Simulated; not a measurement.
# Au_Al in AlN (P6_3mc), charge +1, part 2 of 2

One charge state (+1) of a substitutional impurity in AlN (P6_3mc), run in a cell of 72 host atoms with 1 Al taken out and 1 Au put in.

Plane-wave PAW DFT, r2SCAN; relaxation and single points of a defect supercell at fixed charge in a uniform background.

So far: The starting structure; Relaxation, r2SCAN.

## Step 2: Relaxation, r2SCAN (continued)

Level of this step: plane-wave PAW DFT, r2SCAN; relaxation of all atoms of a defect supercell at fixed charge in a uniform background; PAW set soft_1.

Step by step:

| step | energy less that of the first step (eV) | largest force component (eV/Å) |
| --- | --- | --- |
| 1 | 0.0000 | 5.3053 |
| 2 | -3.5764 | 1.7116 |
| 3 | -4.3821 | 0.2047 |
| 4 | -4.3919 | 0.0500 |
| 5 | -4.3926 | 0.0183 |

The atoms that moved most (Å, from the sites as typed, ahead of the random displacement, the mean shift of all atoms taken out):

| atom | dx | dy | dz | length |
| --- | --- | --- | --- | --- |
| N40 | 0.003 | -0.003 | 0.234 | 0.234 |
| N35 | 0.174 | -0.101 | -0.085 | 0.218 |
| N43 | -0.005 | 0.193 | -0.083 | 0.210 |
| N11 | -0.167 | -0.090 | -0.082 | 0.206 |
| Al33 | 0.022 | -0.013 | -0.078 | 0.082 |
| Al41 | -0.001 | 0.020 | -0.075 | 0.077 |
| Al9 | -0.017 | -0.009 | -0.074 | 0.076 |
| Al37 | 0.046 | -0.027 | 0.051 | 0.074 |

The largest force component ends at 0.0183 eV/Å, within the tolerance of 0.02 eV/Å. The energy fell by 4.39 eV, counted from the randomly displaced start.

Neighbours of Au34 at the end:

| atom | distance (Å) |
| --- | --- |
| N35 | 2.100 |
| N43 | 2.105 |
| N11 | 2.107 |
| N40 | 2.118 |
| N36 | 3.090 |
| Al37 | 3.121 |
| Al45 | 3.127 |
| Al13 | 3.131 |
| Al58 | 3.140 |
| Al26 | 3.144 |
| Al66 | 3.147 |
| Al33 | 3.152 |
| Al2 | 3.152 |
| Al41 | 3.155 |
| Al42 | 3.155 |
| Al9 | 3.157 |

## Step 3: Single point

The relaxed structure is kept and the sampling changed to a 2×2×2 shifted mesh. This run also reports how far each state near the gap is spread, and the spin density at the nuclei.

The sampling is now a 2×2×2 shifted mesh.

File qp1_M3.point/input.yaml:

```yaml
crystal:
  checkpoint: "../qp1_M3.relax.run"
  host: checkpoint
total_charge: 1
basis:
  ecutwfc: 500
  xc_grid: 2
hamiltonian:
  xc: r2scan
  pseudopotentials: { kind: paw, paw: { folder: soft_1 } }
kpoints:
  mp_grid: { grid: [2, 2, 2], shift: [0.5, 0.5, 0.5] }
magnetization:
  spin_polarized: true
  initial_magnetization: 3
  spin_locking: { lock_magnetization: hard }
scf:
  occupations: { method: fermi_dirac, width: 0.01 }
  max_iter: 60
output:
  forces: true
  eigenvalues: true
  charged_corrections:
    epsilon: [4.49, 4.49, 4.72]
    static_epsilon: [8.15, 8.15, 9.65]
    defect_position: [0.444444, 0.555556, 0.499602]
  eigenstates: { localisation: true }
  populations: true
  efg: {}
checkpoint:
  read: "../qp1_M3.relax.run"
  write: "../qp1_M3.point.run"
  compress: false
  write_wavefunctions: false
  write_every: 100000
```

The run is started by

```bash
> dft run input.yaml --threads 4 --pin off --max-ram 15073MiB --backend cpu --events-out ev --progress --plain --runs-dir out
```

Numbers of over 12 decimals in the logs are rounded to 6 here.

What it wrote:

```text
[...]
crystal.checkpoint: the structure is that of <dir>, a `relax` run, at its step 5: its result, under r2scan at a charge of 1 e; 72 atoms read, 0 with a starting moment; crystal.structure_sha256 for this input is
Au: output.efg is read without spin–orbit coupling, which moves field gradients at and beside such atoms by some per cent and up to a factor of two; PAW files take it under magnetization.noncollinear and magnetization.spin_orbit
[...]
Crystal: 72 atoms, lattice volume = 748.907 Å³
Basis set: ecut = 500 eV, 18913 PW (Γ), exchange–correlation on 144×144×150 points (8 copies of the dense FFT grid, shifted against one another)
Bands: 225, of which v1, the nominal top of the filled ones, is band 152 counted from 1 (151 counted from 0)
Symmetry: 1 space group operations
[...]
k-points: 4 of 8 (time reversal used)
[...]
Stability of the state it starts from, as read at its close in the collinear treatment: not read, because the mixer in use, unlike msr1, does not test its closes by its own steps (another_mixer); its run was given moments
Starting moments: Σ|m| = 3 μB on 72 of 72 sites; this step starts from the density that it was given
[...]
SCF iter   9: F=-46049.771215 eV  HF=-46049.771215 eV  |F-HF|=1.11e-8  |Δ(HF+E_count)|=   4.25e-7  Δρ=1.92e-6 (↑1.62e-6 ↓1.92e-6)  dr2=6.46e-8  dr2_τ=1.23e-9  dr2_m=2.36e-9  M=3.000 μB ∫|m|=3.134 μB  ethr=3.30e-11  ⟨swp⟩=4.9  Hψ=7348  notcnv=0
SCF 1 converged in 9 iterations: F = -46049.771215 eV  dr2 = 6.46e-8
[...]
this state was not tested for a lower state beside it, because the mixer in use, unlike msr1, does not test its closes by its own steps (another_mixer; see scf.mixing.algorithm and scf.lower_state_search)
SCF converged after 9 iterations
Magnetization: 3.0000 μB (153.0000 up, 150.0000 down)
Absolute magnetization: 3.1362 μB (∫|ρ↑−ρ↓|, with the PAW one-centre terms)
[...]
Per-site moments (μB) at R_I (Å): [(4.344699158141677e-5, 0.776258), (0.00125662, 0.769540), (0.00125066, 0.774190), [... 69 left out ...]
Free energy (F): -46049.771215 eV
[...]
Internal energy: -46049.771215 eV  (E = F + TS)
E sigma→0 (E₀):  -46049.771215 eV
Fermi energy:    7.856901 (↑ 9.848738, ↓ 7.603674) eV
[...]
--- Forces (eV/Å), atoms counted from 1 ---
  atom   1  Al     0.02922561    -0.01724454    -0.03465414
  atom   2  Al     0.11761351     0.03250521     0.05706448
  [... 6 atoms left out ...]
  atom   9  Al     0.01623563    -0.03247547    -0.03382434
  [... 1 atom left out ...]
  atom  11  N     -0.05819310    -0.07462776    -0.01285904
  [... 1 atom left out ...]
  atom  13  Al     0.04038073    -0.00537568    -0.00915615
  [... 19 atoms left out ...]
  atom  33  Al     0.03500712    -0.02123950    -0.01049390
  atom  34  Au    -0.02227495    -0.00026941     0.00389251
  atom  35  N      0.07758367    -0.03995763     0.00683376
  atom  36  N     -0.04428069     0.03029287     0.03708025
  [... 3 atoms left out ...]
  atom  40  N     -0.04051678     0.02863268     0.04433001
  atom  41  Al     0.03868852    -0.00240885    -0.03589071
  [... 1 atom left out ...]
  atom  43  N      0.02720138     0.07767747    -0.01042261
  [... 29 atoms left out ...]
  max |Σ_I F_I| component: 3.30e-2 eV/Å
--- PAW observables at the nuclei: V_zz in 10²¹ V/m², potentials from the cell's mean, atoms counted from 1 ---
  [... 16 lines on atoms farther from the defect left out ...]
  atom   9  Al V_zz =    +1.506599   η = 0.3269   by run symmetry: allowed
            electrostatic potential = -1231.286719 V   contact ρ = 10108.209700 e/Å³   contact ρ_s (e/Å³): all electrons -0.056827, valence -0.055499
  [... 2 lines on atoms farther from the defect left out ...]
  atom  11  N  V_zz =    +7.721145   η = 0.0282   by run symmetry: allowed
[...]
atom  13  Al V_zz =    +1.141592   η = 0.0654   by run symmetry: allowed
[...]
atom  33  Al V_zz =    +1.565300   η = 0.2748   by run symmetry: allowed
[...]
atom  34  Au V_zz =    -1.138645   η = 0.5829   by run symmetry: allowed
[...]
atom  35  N  V_zz =    +7.705144   η = 0.0309   by run symmetry: allowed
[...]
atom  36  N  V_zz =    +0.216587   η = 0.0983   by run symmetry: allowed
[...]
atom  40  N  V_zz =    +7.456733   η = 0.0040   by run symmetry: allowed
[...]
atom  41  Al V_zz =    +1.511725   η = 0.3339   by run symmetry: allowed
[...]
atom  43  N  V_zz =    +7.724570   η = 0.0282   by run symmetry: allowed
[...]
F Makov-Payne    = n/a  (the rows are of the electrons' constant alone; dft place-levels tells what screens the charge)
[...]
--- Band table (eV; the first three rows and the last of 8) ---
[...]
[... further k-points left out ...]
--- Löwdin populations: 72 sites ---
  site symbol       q [e]    m [muB]
     0     Al      1.8521    -0.0000
     1     Al      1.8751    -0.0048
  [... 6 atoms left out ...]
     8     Al      1.8686    -0.0085
  [... 1 atom left out ...]
    10      N      5.9127     0.5081
  [... 1 atom left out ...]
    12     Al      1.8726    -0.0076
  [... 19 atoms left out ...]
    32     Al      1.8686    -0.0085
    33     Au     17.7512     0.6491
    34      N      5.9098     0.5104
    35      N      6.0595     0.0336
  [... 3 atoms left out ...]
    39      N      5.9226     0.4608
    40     Al      1.8687    -0.0085
  [... 1 atom left out ...]
    42      N      5.9127     0.5073
  [... 29 atoms left out ...]
  spilling = 0.008130 (of n_electrons = 303.000000)
```

It took 2.8 min on 4 threads of Arm Neoverse V2, shared host; peak memory 4.7 GiB; 11 min of CPU time.

Under r2SCAN at a 2×2×2 shifted mesh the largest force component on this structure is 0.12 eV/Å, so it isn't at rest in these settings.

From eigenstates.tsv, first k-point; energies on the run's zero. The participation number counts the atoms that a state is spread over, of 72; bands count from 0.

| spin | band | energy (eV) | occupation | participation | largest share on | share |
| --- | --- | --- | --- | --- | --- | --- |
| down | 144 | 6.650 | 1.00 | 41.7 | N39 | 0.05 |
| down | 145 | 6.761 | 1.00 | 35.9 | N43 | 0.08 |
| down | 146 | 6.825 | 1.00 | 39.7 | N63 | 0.06 |
| down | 147 | 6.835 | 1.00 | 42.2 | N36 | 0.04 |
| down | 148 | 6.942 | 1.00 | 40.1 | N28 | 0.05 |
| down | 149 | 7.001 | 1.00 | 41.5 | N55 | 0.04 |
| down | 150 | 8.200 | 0.00 | 5.8 | Au34 | 0.30 |
| down | 151 | 8.434 | 0.00 | 6.2 | Au34 | 0.27 |
| down | 152 | 8.580 | 0.00 | 5.8 | Au34 | 0.28 |
| down | 153 | 13.112 | 0.00 | 31.6 | Au34 | 0.11 |
| down | 154 | 13.261 | 0.00 | 64.6 | Al37 | 0.02 |
| up | 147 | 6.792 | 1.00 | 36.8 | N52 | 0.05 |
| up | 148 | 6.881 | 1.00 | 39.5 | N31 | 0.05 |
| up | 149 | 6.929 | 1.00 | 38.6 | N20 | 0.05 |
| up | 150 | 7.134 | 1.00 | 11.0 | Au34 | 0.21 |
| up | 151 | 7.326 | 1.00 | 7.9 | Au34 | 0.24 |
| up | 152 | 7.513 | 1.00 | 8.0 | Au34 | 0.23 |
| up | 153 | 12.443 | 0.00 | 10.8 | Au34 | 0.24 |
| up | 154 | 13.229 | 0.00 | 65.8 | Al18 | 0.03 |
| up | 155 | 13.283 | 0.00 | 64.4 | Al45 | 0.03 |
| up | 156 | 13.481 | 0.00 | 63.0 | Al18 | 0.03 |
| up | 157 | 13.546 | 0.00 | 65.4 | Al26 | 0.03 |

Under r2SCAN at the first k-point of a 2×2×2 shifted mesh, the highest filled state is spin up, spread over 8 of 72 atoms, and the lowest empty one, 0.69 eV above it, is spin down, spread over 6 of 72 atoms.

Löwdin populations of the atoms near the centre, and their excess over far atoms of the same element, which can also hold differences between inequivalent host sites (the log counts sites from 0):

| atom | distance from the centre (Å) | electrons | excess |
| --- | --- | --- | --- |
| Au34 | 0.03 | 17.751 | - |
| N11 | 2.09 | 5.913 | -0.149 |
| N43 | 2.10 | 5.913 | -0.149 |
| N35 | 2.10 | 5.910 | -0.152 |
| N40 | 2.14 | 5.923 | -0.140 |
| N36 | 3.07 | 6.060 | -0.003 |
| Al9 | 3.13 | 1.869 | 0.015 |
| Al41 | 3.14 | 1.869 | 0.015 |

The largest moments in the atoms' spheres: Au34 0.61, N35 0.34, N11 0.34, N43 0.34, N40 0.31, N27 0.04 μB.

Isotropic hyperfine couplings from the contact spin densities (Fermi contact term with core polarisation, no dipolar part), the largest:

| atom | isotope | distance from the centre (Å) | contact spin density (e/Å³) | A (MHz) |
| --- | --- | --- | --- | --- |
| Au34 | 197Au | 0.03 | -27.6 | -106.1 |
| N11 | 14N | 2.09 | 0.587 | 9.4 |
| N43 | 14N | 2.10 | 0.580 | 9.3 |
| N35 | 14N | 2.10 | 0.572 | 9.1 |
| N40 | 14N | 2.14 | 0.528 | 8.4 |
| Al9 | 27Al | 3.13 | -0.0568 | -3.3 |
| Al41 | 27Al | 3.14 | -0.0564 | -3.2 |
| Al33 | 27Al | 3.14 | -0.0551 | -3.2 |
| Al13 | 27Al | 3.14 | -0.0493 | -2.8 |
| Al37 | 27Al | 3.14 | -0.0486 | -2.8 |

From the caveats of place-levels on the r2SCAN run of this state at a 2×2×2 shifted mesh, each cut to its opening words:

- charge +1 (3 μB): its displacements don't fall off away from the defect: farther atoms stand 0.013 Å off the host's places
- charge +1 (3 μB): flagged: stability check not made

## Step 4: Results

| Quantity | Value |
| --- | --- |
| charge | +1 |
| total moment | 3.00 μB, locked in the input |
| energy gained in the first finished relaxation of this state as set up | 4.39 eV, from the randomly displaced start |
| largest displacement from the ideal sites | 0.23 Å |
| neighbours of Au34 | N 2.10, N 2.11, N 2.11, N 2.12, N 3.09, Al 3.12, Al 3.13, Al 3.13, Al 3.14, Al 3.14, Al 3.15, Al 3.15, Al 3.15, Al 3.16 Å |
| correction by place-levels, image charge and alignment (r2SCAN) | 0.58 eV |
| move of Au34 off its site | 0.02 Å |
| highest filled state at the first k-point | spin up, spread over 8 of 72 atoms |
| lowest empty state at the first k-point | 0.69 eV above it, spin down, spread over 6 of 72 atoms |
| largest moment in an atom's sphere | 0.61 μB on Au34 |
| largest contact hyperfine coupling | -106 MHz (197Au, Au34) |

**Reading.** At charge +1 the cell relaxes by 4.39 eV from its start (a figure that depends in part on that start) in its first finished relaxation; after the last one (r2SCAN) atoms stand up to 0.23 Å from the ideal sites; at the first k-point the highest filled state is spread over 8 of 72 atoms and the lowest empty one lies 0.69 eV above it. place-levels (r2SCAN) holds charge +1 at 3 μB (lowest) and 1 μB (0.27 eV over the lowest), and puts (+1/0) at 0.81 eV above the valence top, with a gap of 4.88 eV. The energy fell by 4.393 eV from the randomly displaced start; against the sites as typed, N40 ends farthest off, by 0.23 Å, once the mean shift is taken out. Against a neutral run at the same places, place-levels reads the difference in charge as narrow (1.04 Å where it is widest against the cell, wide from 1.40 Å); the carrier so read can be that of either run. Keep in mind: r2SCAN makes the gap too small and tends to spread out bound carriers; spin–orbit coupling, which can matter with heavy atoms, is left out; force components of up to 0.12 eV/Å remain in a run at the final settings.

[Logs are printed without paths, hosts, clocks, repeated set-up lines and the standing remarks that a program may print on its own settings, such as how far it seeks lower states.]

[Hosts, paths, dates, database ids (printed as entryN), source tags and the programs' standing remarks are cut or masked in the printed files.]

[A defect's name tells the site on which it was built; relaxed atoms can leave that site.]

[For some hosts the program warned that the k-mesh of the response run may be too coarse for force constants and the static dielectric constant; such warnings are not shown here.]
